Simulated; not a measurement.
**CdS (Hawleyite): how G0W0 depends on its starting point**

How much of the starting functional survives in the G0W0 gap of CdS (Hawleyite)?

Program: an electronic-structure code. Level of theory: G0W0 on several functionals, plane waves, PAW. Results are calculated unless marked as measured.

In doubt: masses and optical values from hybrid runs of this build are listed as unsure (step 4), which bears on the screening that GW takes from such a start.

## (1) Set-up

Symmetry: F-43m, No. 216, cubic system. Conventional cell: a = 5.833 Å, b = 5.833 Å, c = 5.833 Å, α = 90.00°, β = 90.00°, γ = 90.00°. Nearest to Cd lie 4 S at 2.53 Å. S has 4 Cd at 2.53 Å nearest. Farther neighbours and most contacts between anions are not listed.

The cell and positions come from the Crystallography Open Database and are kept as given unless a step says otherwise.

## (2) G0W0 on LDA

Now the one-shot GW correction: screening in the RPA, then the self-energy of the levels asked for. This step takes PAW set soft_1 files.

This step: G0W0 on LDA, plane waves, PAW; PAW set soft_1.

input.yaml reads:

```yaml
crystal:
  lattice:
    - [0.0, 2.9165, 2.9165]
    - [2.9165, 0.0, 2.9165]
    - [2.9165, 2.9165, 0.0]
  atoms:
    - { symbol: Cd, position: [0.0, 0.0, 0.0] }
    - { symbol: S, position: [0.25, 0.25, 0.25] }
kpoints:
  mp_grid: { grid: [4, 4, 4] }
hamiltonian:
  xc: lda
  pseudopotentials: { kind: paw, paw: { folder: soft_1 }, xc_functional: pbe }
scf:
  occupations: { method: fixed }
gw:
  n_empty_bands: 148
  ecut_chi: 120
  qp_bands: [v2, c2]
  qp_kpoints: band_edges
  screening: { model: contour_deformation }
```

Command:

```bash
dft run input.yaml --threads 3 --pin off --max-ram 92160MiB --backend cuda --events-out ev --progress --plain --runs-dir out --devices 1 --max-vram 13GiB
```

Numbers of over 12 decimals in the logs are rounded to 6 here.

The log of the run:

```text
GPUs: using 1 of 1 available (devices: 1).
Engine: dft, x86_64-unknown-linux-gnu
Pseudopotentials: kind: paw
Pseudopotential: Cd, paw, valence charge 20, recommended cutoff 420 eV (normal), soft_1/Cd.paw
Pseudopotential: S, paw, valence charge 6, recommended cutoff 420 eV (normal), soft_1/S.paw
Functional definition: SPW92
  exchange = slater_x
  correlation = pw_c
device memory: the entry about to start is reckoned to put 0.8 GiB on a device that reports 52.0 GiB free (of which the cap on the GPU budget leaves the run 13.0 GiB)
GPU FFT provider: cuFFT
GPU libraries: cuBLAS 13.8.2, cuFFT 12.4.0, cuSOLVER 12.3.4
Crystal: 2 atoms, lattice volume = 49.615 Å³
Basis set: ecut = 420 eV, 941 PW (Γ)
Bands: 17, of which v1, the nominal top of the filled ones, is band 13 counted from 1 (12 counted from 0)
Symmetry: 24 space group operations
Space group: F-43m (ITA 216), of the structure as read, at distance tolerance 3.7e-5 Å
k-points: 8 of 64 (time reversal used)
Non-local potential: Cd, projectors of the file, l = 0: 3, l = 1: 2, l = 2: 2, l = 3: 1
Non-local potential: S, projectors of the file, l = 0: 2, l = 1: 2, l = 2: 1
PAW form: soft (Blöchl's): semilocal exchange-correlation on the pseudo side does not see the compensation charge
PAW frozen core: Cd, regenerated for the run's functional, and the local potential with it (the file was generated under x = pbe(κ = 0.804, μ = 0.219515), c = pbe(β = 0.066725))
PAW frozen core: S, regenerated for the run's functional, and the local potential with it (the file was generated under x = pbe(κ = 0.804, μ = 0.219515), c = pbe(β = 0.066725))
PAW one-centre angular grid: Cd, 590 points (default); XC on 64 Gauss nodes
PAW one-centre angular grid: S, 110 points (default); XC on 64 Gauss nodes
Initial density: superposition of atomic densities (chi_scale 0.1, normalization cell, long waves kept (reshape's long-wave potential 0.00 eV rms))
Initial wavefunctions: pseudopotential atomic-orbital guess
GPU buffer pool allocated for 27000 grid points (all kernels)
GPU transforms: local potential and band sums: pruned to the plane-wave sphere, on 27×27×27
Functional: x = slater, c = lda
SCF iter   1: F=—  HF=-8988.716028 eV  |F-HF|=—  |Δ(HF+E_count)|=         —  Δρ=2.35e-2  dr2=2.34e-1  ethr=3.10e-3  ⟨swp⟩=5.0  Hψ=603  notcnv=0  defer=12
preconditioner: auto → none  [insulator: Δε(μ)=1.090 eV  Ē_g=12.390 eV  n_scr=14 (ndim 8)  ℏωp=22.4 eV  f_vac=0.063  ε∞_Penn≈4.3]
SCF iter   2: F=—  HF=-8988.651964 eV  |F-HF|=—  |Δ(HF+E_count)|=   6.41e-2  Δρ=1.04e-2  dr2=2.75e-2  ethr=8.98e-4  ⟨swp⟩=2.8  Hψ=288  notcnv=0  defer=13
SCF iter   3: F=—  HF=-8988.647843 eV  |F-HF|=—  |Δ(HF+E_count)|=   4.12e-3  Δρ=3.90e-3  dr2=3.90e-3  ethr=1.06e-4  ⟨swp⟩=3.0  Hψ=248  notcnv=0  defer=13
SCF iter   4: F=—  HF=-8988.647435 eV  |F-HF|=—  |Δ(HF+E_count)|=   4.08e-4  Δρ=5.14e-4  dr2=1.30e-4  ethr=1.50e-5  ⟨swp⟩=3.0  Hψ=231  notcnv=0  defer=13
SCF iter   5: F=—  HF=-8988.647397 eV  |F-HF|=—  |Δ(HF+E_count)|=   3.84e-5  Δρ=1.71e-4  dr2=8.83e-6  ethr=5.00e-7  ⟨swp⟩=2.8  Hψ=234  notcnv=0  defer=13
SCF iter   6: F=—  HF=-8988.647395 eV  |F-HF|=—  |Δ(HF+E_count)|=   2.10e-6  Δρ=3.29e-5  dr2=2.81e-7  ethr=3.40e-8  ⟨swp⟩=2.5  Hψ=226  notcnv=0
SCF iter   7: F=-8988.647395 eV  HF=-8988.647395 eV  |F-HF|=9.30e-10  |Δ(HF+E_count)|=  3.11e-10  Δρ=3.52e-6  dr2=3.17e-9  ethr=3.85e-10  ⟨swp⟩=4.9  Hψ=491  notcnv=0
SCF 1 converged in 7 iterations: F = -8988.647395 eV  dr2 = 3.17e-9
  greatest PAW one-centre occupation: 1.001 electrons in one spin orbital (limit 2), on the Cd atom at site 0 (counted from 0), in its partial waves of l = 0
device memory: the entry about to start is reckoned to put 1.3 GiB on a device that reports 51.8 GiB free (of which the cap on the GPU budget leaves the run 13.0 GiB)
NSCF: frozen V_eff on 8 k-points
the band table was solved once the SCF had ended and its energy, with any forces and stress, was formed, with the checks that follow a solve (737 applications of the Hamiltonian). They found nothing against the state; the energy, forces and stress were not computed again (output.eigenvalues in the input reference)
device memory: the entry about to start is reckoned to put 2.8 GiB on a device that reports 52.8 GiB free (of which the cap on the GPU budget leaves the run 13.0 GiB)
NSCF: frozen V_eff on 8 k-points
G₀W₀ screening: q 1/8
[... further progress lines ...]
device memory: the entry about to start is reckoned to put 0.3 GiB on a device that reports 55.3 GiB free (of which the cap on the GPU budget leaves the run 13.0 GiB)
NSCF: frozen V_eff on 1 k-points
SCF converged after 7 iterations
Free energy (F): -8988.647395 eV
Harris-Foulkes:  -8988.647395 eV  (|F-HF|=9.30e-10)
Internal energy: -8988.647395 eV  (E = F + TS)
E sigma→0 (E₀):  -8988.647395 eV
Fermi energy:    6.651946 eV
--- Per-component energies (eV) ---
  E_band       = -513.539430
  E_kinetic    = 546.679065
  E_local      = -4045.113127  (includes V_loc(G=0)·N_el)
  E_nonlocal   = 162.691900
  E_hartree    = 1834.604214
  E_xc         = -243.693732
  E_vxc        = -278.837640  (∫ρ·V_xc dr)
  E_paw        = -4539.754468  (= ΣΔE_a)
  E_vpaw       = -568.167084  (= ΣTr[D̂ρ^β])
  E_aug_tail   = 0.000285  (compensation charges beyond the density's cutoff)
  E_ewald      = -2704.981299
  E_core_change = 0.919767  (= ΣΔE_core)
  E_smearing   = -0.000000  (= −TS)
  E_closure    = 0.000000  (closes the sum)
  Σ components = -8988.647395   (vs F -8988.647395, Δ=0.00e0)
--- Band table (eV; the first three rows and the last of 8) ---
  k-point 0: bands = [... 9 lower, -0.6466, 6.6519, 6.6519, 6.6519, 7.4990, 12.9694, 12.9694, 12.9694]
  k-point 1: bands = [... 9 lower, -0.6427, 4.0655, 6.2444, 6.2444, 9.1808, 12.6897, 13.4811, 13.4811]
  k-point 2: bands = [... 9 lower, -0.2628, 2.1251, 5.8818, 5.8818, 9.3962, 13.4553, 13.4553, 13.8458]
  k-point 7: bands = [... 9 lower, -0.0040, 2.6321, 4.3129, 4.4034, 11.8691, 11.8999, 13.6235, 14.4275]
--- G₀W₀: contour deformation, 7 samples at zero and on the imaginary axis and 3 off it, 64 q-points, 148 empty bands' worth ---
  eigenvalues of the whole cell's RPA ε∞ on this k-mesh (on a slab, of 1 + 4πα/V) = 17.9080, 17.9080, 17.9080; static W/v taken at q = 0 is 0.055841
  gw.qp_kpoints: band_edges: 6 of 8 stored k-points solved, in 1 pass; an edge of the gap read off the rows below is read off those points alone
    valence top: of the k-points left out ik 5 came nearest to being solved in a further pass, in band 13 (counted from 1, as in the quasiparticle table): it holds the edge there only if its correction is more favourable than any solved in that band by at least 0.789 eV; those differ by 0.112 eV
    conduction bottom: of the k-points left out ik 4 came nearest to being solved in a further pass, in band 14 (counted from 1, as in the quasiparticle table): it holds the edge there only if its correction is more favourable than any solved in that band by at least 3.038 eV; those differ by 0.188 eV
    ik  band        ε_KS         Σx   Σc(E_QP)       V_xc       Z   E_QP_lin       E_QP  E_QP is
     0    12      6.6519   -21.0024     2.3184   -18.2862  0.7105     6.2421     6.2542  root
     0    13      6.6519   -21.0024     2.3184   -18.2862  0.7105     6.2421     6.2542  root
     0    14      7.4990    -8.6081    -3.9706   -12.9872  0.7455     7.9204     7.9076  root
     0    15     12.9694    -6.4985    -4.7450   -11.7801  0.7325    13.5334    13.5060  root
     1    12      6.2444   -20.3781     2.3975   -17.5586  0.7084     5.8083     5.8224  root
     1    13      6.2444   -20.3781     2.3975   -17.5586  0.7084     5.8083     5.8224  root
     1    14      9.1808    -8.7190    -4.1695   -13.3413  0.7378     9.6505     9.6336  root
     1    15     12.6897    -7.0964    -4.7202   -12.2836  0.7233    13.1756    13.1567  root
     2    12      5.8818   -19.8279     2.4853   -16.8986  0.7056     5.4216     5.4378  root
     2    13      5.8818   -19.8279     2.4853   -16.8986  0.7056     5.4216     5.4378  root
     2    14      9.3962    -8.1345    -4.3052   -12.9433  0.7434     9.9224     9.8999  root
     2    15     13.4553    -6.6748    -4.7459   -11.9176  0.7237    13.9726    13.9522  root
     3    12      5.6027   -19.4755     2.5283   -16.4945  0.7039     5.1328     5.1501  root
     3    13      5.6027   -19.4755     2.5283   -16.4945  0.7039     5.1328     5.1501  root
     3    14     10.0191    -8.8279    -4.1794   -13.4225  0.7306    10.4482    10.4343  root
     3    15     11.2309    -7.0849    -4.4670   -12.0674  0.7410    11.7710    11.7464  root
     6    12      4.7278   -18.2031     2.7496   -14.9632  0.6937     4.2155     4.2374  root
     6    13      4.7278   -18.2031     2.7496   -14.9632  0.6937     4.2155     4.2374  root
     6    14      9.9430    -6.5767    -3.8993   -10.7918  0.7520    10.2661    10.2588  root
     6    15     10.7885    -8.7774    -4.4171   -13.7402  0.7365    11.3625    11.3341  root
     7    12      4.3129   -16.9108     2.6855   -13.7456  0.6901     3.8118     3.8332  root
     7    13      4.4034   -18.9919     2.9384   -15.5440  0.6917     3.8693     3.8939  root
     7    14     11.8691    -7.4845    -4.2058   -12.0502  0.7330    12.2391    12.2289  root
     7    15     11.8999    -9.8921    -5.0762   -15.6249  0.7097    12.6074    12.5564  root
```

Run time: 12 s. Hardware: 1 × NVIDIA H100 80GB HBM3 (shared by 6 runs) with 3 threads of AMD EPYC 7R13 (Zen 3), shared host; peak memory 1 GiB.

This step gave:

- bands summed: 161
- RPA ε∞ on this mesh (eigenvalues): 17.91, 17.91, 17.91
- plane waves in the screening matrix: 169
- q-points in the mesh: 64
- G0W0 gap on the mesh: 1.653 eV
- k of the valence top: 0, 0, 0
- k of the conduction bottom: 0, 0, 0
- starting gap on the mesh: 0.8471 eV
- Z at the valence top: 0.7105
- Z at the conduction bottom: 0.7455
- least direct G0W0 gap on the computed points: 1.653 eV

The gap on the mesh goes from 0.85 eV to 1.65 eV, a correction of +0.81 eV. Between the two edge states, bare exchange in place of the xc potential would open the gap by 7.10 eV, and correlation takes back 6.29 eV.

## (3) G0W0 on PBE

One-shot GW remembers its start. Another functional's orbitals and levels show by how much.

This step: G0W0 on PBE, plane waves, PAW; PAW set soft_1.

input.yaml: that of step 2 with these lines changed.

```diff
@@ -11,4 +11,4 @@
 hamiltonian:
-  xc: lda
-  pseudopotentials: { kind: paw, paw: { folder: soft_1 }, xc_functional: pbe }
+  xc: pbe
+  pseudopotentials: { kind: paw, paw: { folder: soft_1 } }
 scf:
```

The log of the run:

```text
GPUs: using 1 of 1 available (devices: 1).
[...]
GPU FFT provider: cuFFT
GPU libraries: cuBLAS 13.8.2, cuFFT 12.4.0, cuSOLVER 12.3.4
Crystal: 2 atoms, lattice volume = 49.615 Å³
Basis set: ecut = 420 eV, 941 PW (Γ)
Bands: 17, of which v1, the nominal top of the filled ones, is band 13 counted from 1 (12 counted from 0)
[... 1 set-up line as in the run before ...]
[...]
k-points: 8 of 64 (time reversal used)
[...]
GPU buffer pool allocated for 27000 grid points (all kernels)
[...]
SCF iter   1: F=—  HF=-9157.928489 eV  |F-HF|=—  |Δ(HF+E_count)|=         —  Δρ=2.88e-2  dr2=3.71e-1  ethr=3.10e-3  ⟨swp⟩=5.4  Hψ=614  notcnv=0  defer=12
[...]
SCF iter   7: F=-9157.846062 eV  HF=-9157.846062 eV  |F-HF|=1.00e-8  |Δ(HF+E_count)|=   1.99e-7  Δρ=5.12e-6  dr2=8.23e-9  ethr=3.85e-10  ⟨swp⟩=5.6  Hψ=527  notcnv=0
SCF 1 converged in 7 iterations: F = -9157.846062 eV  dr2 = 8.23e-9
[...]
NSCF: frozen V_eff on 8 k-points
[...]
G₀W₀ screening: q 1/8
[... further progress lines ...]
[...]
SCF converged after 7 iterations
Free energy (F): -9157.846062 eV
[...]
Internal energy: -9157.846062 eV  (E = F + TS)
E sigma→0 (E₀):  -9157.846062 eV
Fermi energy:    6.932550 eV
[...]
--- Band table (eV; the first three rows and the last of 8) ---
  k-point 0: bands = [... 9 lower, -0.3321, 6.9325, 6.9325, 6.9325, 8.0660, 13.4450, 13.4450, 13.4450]
  k-point 1: bands = [... 9 lower, -0.3278, 4.4366, 6.5355, 6.5355, 9.7015, 13.1967, 13.9480, 13.9480]
  k-point 2: bands = [... 9 lower, 0.0500, 2.5272, 6.1801, 6.1801, 9.9329, 13.9132, 13.9132, 14.3856]
  k-point 7: bands = [... 9 lower, 0.3012, 3.0274, 4.6649, 4.7431, 12.3472, 12.3512, 14.1428, 14.9590]
[...]
bands read: the sum over 161 bands ends inside a degenerate multiplet in 1 slot, whose members it reads at an even weight; the widest, k=1: bands 161 to 162 (counted from 1) at 1/2 each
[...]
0    12      6.9325   -21.0532     2.3634   -18.1238  0.7267     6.3469     6.3666  root
     0    13      6.9325   -21.0532     2.3634   -18.1238  0.7267     6.3469     6.3666  root
     0    14      8.0660    -8.4245    -3.8550   -12.3928  0.7633     8.1798     8.1792  root
     0    15     13.4450    -6.4456    -4.5549   -11.3159  0.7484    13.7654    13.7603  root
     1    12      6.5355   -20.4407     2.4437   -17.3946  0.7246     5.9096     5.9331  root
     1    13      6.5355   -20.4407     2.4437   -17.3946  0.7246     5.9096     5.9331  root
     1    14      9.7015    -8.5876    -4.0455   -12.8432  0.7554     9.9137     9.9117  root
     1    15     13.1967    -6.9756    -4.5269   -11.7346  0.7404    13.4315    13.4289  root
[...]
7    12      4.6649   -17.0538     2.7525   -13.5795  0.7076     3.9003     3.9431  root
     7    13      4.7431   -19.0587     2.9880   -15.3344  0.7089     3.9621     4.0068  root
     7    14     12.3472    -9.7616    -4.8823   -15.1687  0.7280    12.8899    12.8721  root
     7    15     12.3512    -7.3282    -4.0355   -11.4831  0.7511    12.4712    12.4706  root
```

Wall time 12 s (1 × NVIDIA H100 80GB HBM3 (shared by 6 runs) with 3 threads); peak memory 1 GiB; 6.8 s of CPU time.

Numbers from this step:

```
bands summed                                 : 161
RPA ε∞ on this mesh (eigenvalues)            : 10.75, 10.75, 10.75
plane waves in the screening matrix          : 169
q-points in the mesh                         : 64
G0W0 gap on the mesh                         : 1.813 eV
k of the valence top                         : 0, 0, 0
k of the conduction bottom                   : 0, 0, 0
starting gap on the mesh                     : 1.133 eV
Z at the valence top                         : 0.7267
Z at the conduction bottom                   : 0.7633
least direct G0W0 gap on the computed points : 1.813 eV
```

Against the run with 4×4×4 mesh, 148 empty bands, screening to 120 eV, PAW set soft_1 files on LDA, the gap moves by +0.16 eV, while the start moved by +0.29 eV.

## (4) G0W0 on HSE06

This step: G0W0 on HSE06, plane waves, PAW; PAW set soft_1.

input.yaml: that of step 3 with these lines changed.

```diff
@@ -11,3 +11,3 @@
 hamiltonian:
-  xc: pbe
+  xc: hse06
   pseudopotentials: { kind: paw, paw: { folder: soft_1 } }
```

The log of the run:

```text
GPUs: using 1 of 1 available (devices: 1).
[...]
davidson cushion auto → on  (no smearing: the cushion is to keep the highest requested band from converging to the state above it; pin scf.eigensolver.cushion to override)
[...]
GPU FFT provider: cuFFT
GPU libraries: cuBLAS 13.8.2, cuFFT 12.4.0, cuSOLVER 12.3.4
Crystal: 2 atoms, lattice volume = 49.615 Å³
Basis set: ecut = 420 eV, 941 PW (Γ)
[...]
1    14     10.1337    -8.0763    -3.8620   -12.0379  0.8078    10.2334    10.2332  root
     1    15     13.6990    -6.7007    -4.1995   -10.9881  0.7947    13.7870    13.7868  root
[...]
6    12      4.2651   -18.1970     2.3765   -15.4653  0.7664     3.9073     3.9099  root
     6    13      4.2651   -18.1970     2.3765   -15.4653  0.7664     3.9073     3.9099  root
     6    14     10.7296    -6.0927    -3.5360    -9.6179  0.8199    10.7188    10.7188  root
     6    15     11.7535    -8.1230    -3.9668   -12.3002  0.8077    11.9647    11.9640  root
[key lines of the parts left out:]
Free energy (F): -9162.230756 eV
Fermi energy:    6.275158 eV
```

It took 21 s on 1 × NVIDIA H100 80GB HBM3 (shared by 6 runs) with 3 threads; peak memory 1.2 GiB.

Numbers from this step:

- bands summed: 161
- RPA ε∞ on this mesh (eigenvalues): 5.457, 5.457, 5.457
- plane waves in the screening matrix: 169
- G0W0 gap on the mesh: 2.460 eV
- k of the valence top: 0, 0, 0
- k of the conduction bottom: 0, 0, 0
- starting gap on the mesh: 2.175 eV
- least direct G0W0 gap on the computed points: 2.460 eV

Against the run with 4×4×4 mesh, 148 empty bands, screening to 120 eV, PAW set soft_1 files on PBE, the gap moves by +0.65 eV, while the start moved by +1.04 eV.

## (5) The starts together

All on the 4×4×4 mesh with 148 empty bands and screening to 120 eV. Times are wall times on 1 × NVIDIA H100 80GB HBM3 (shared by 6 runs) with 3 threads of AMD EPYC 7R13 (Zen 3), shared host, good to a factor of about two.

```csv
start,starting gap (eV),shift (eV),G0W0 gap (eV),RPA ε∞ (harmonic mean),"Z (valence, conduction)",time
LDA,0.85,+0.81,1.65,17.91,"0.71, 0.75",12 s
PBE,1.13,+0.68,1.81,10.75,"0.73, 0.76",12 s
HSE06,2.18,+0.28,2.46,5.46,"0.78, 0.81",21 s
```

The parts of the quasiparticle energy at the two band edges (eV; QP = start + Σx + Σc − Vxc):

```csv
run,edge,start,Σx,Σc,Vxc,Z,QP
LDA,valence top,6.65,-21.00,2.32,-18.29,0.71,6.25
LDA,conduction bottom,7.50,-8.61,-3.97,-12.99,0.75,7.91
PBE,valence top,6.93,-21.05,2.36,-18.12,0.73,6.37
PBE,conduction bottom,8.07,-8.42,-3.85,-12.39,0.76,8.18
HSE06,valence top,6.28,-20.81,2.05,-18.51,0.78,6.02
HSE06,conduction bottom,8.45,-7.94,-3.71,-11.68,0.81,8.48
```

For a hybrid start, Vxc holds its share of exact exchange.

## (6) What came out

```json
{
  "G0W0@LDA": "1.65 eV (start 0.85 eV)",
  "G0W0@PBE": "1.81 eV (start 1.13 eV)",
  "G0W0@HSE06": "2.46 eV (start 2.18 eV)",
  "known limits": "not at the basis limit; no spin-orbit coupling; coarse k mesh"
}
```

What this shows: The starting gaps span 1.33 eV and the G0W0 gaps 0.81 eV. Between LDA and HSE06, 0.81 eV of the 1.33 eV survives, 61 %. HSE06 screens less than LDA (ε∞ 5.46 against 17.91). Of the 0.81 eV by which its G0W0 gap is higher, the correlation part gives +0.53 eV, and exchange with the one-particle terms, which follow the orbitals, +0.28 eV. The smallest correction, +0.28 eV, is on HSE06, the start nearest to reproducing itself. Bands and cutoff are finite, so the gap is not at the basis limit. The miss can reach some tenths of an eV and take either sign; the mesh is an error of its own. The 4×4×4 mesh is coarse for this cell (its supercell is 16 Å along the shortest edge). The RPA ε∞ on it, from the LDA start, is 17.91; such meshes misread the long-range screening, most where the gap is narrow. The many-body steps are scalar-relativistic: spin-orbit coupling is not in them.

[Paths, hosts, dates, memory and timing lines, banners, echoed tables and standing remarks are left out of the program output.]

[Logs are printed without paths, hosts, clocks, repeated set-up lines and the standing remarks that a program may print on its own settings, such as how far it seeks lower states.]

[Runs of the session that timed out or met a known fault of the program may be left out.]

[Cells called generated may have been cut or substituted from an entry of the Crystallography Open Database or the Materials Project.]

[Hosts, paths, dates, database ids (printed as entryN), source tags and the programs' standing remarks are cut or masked in the printed files.]
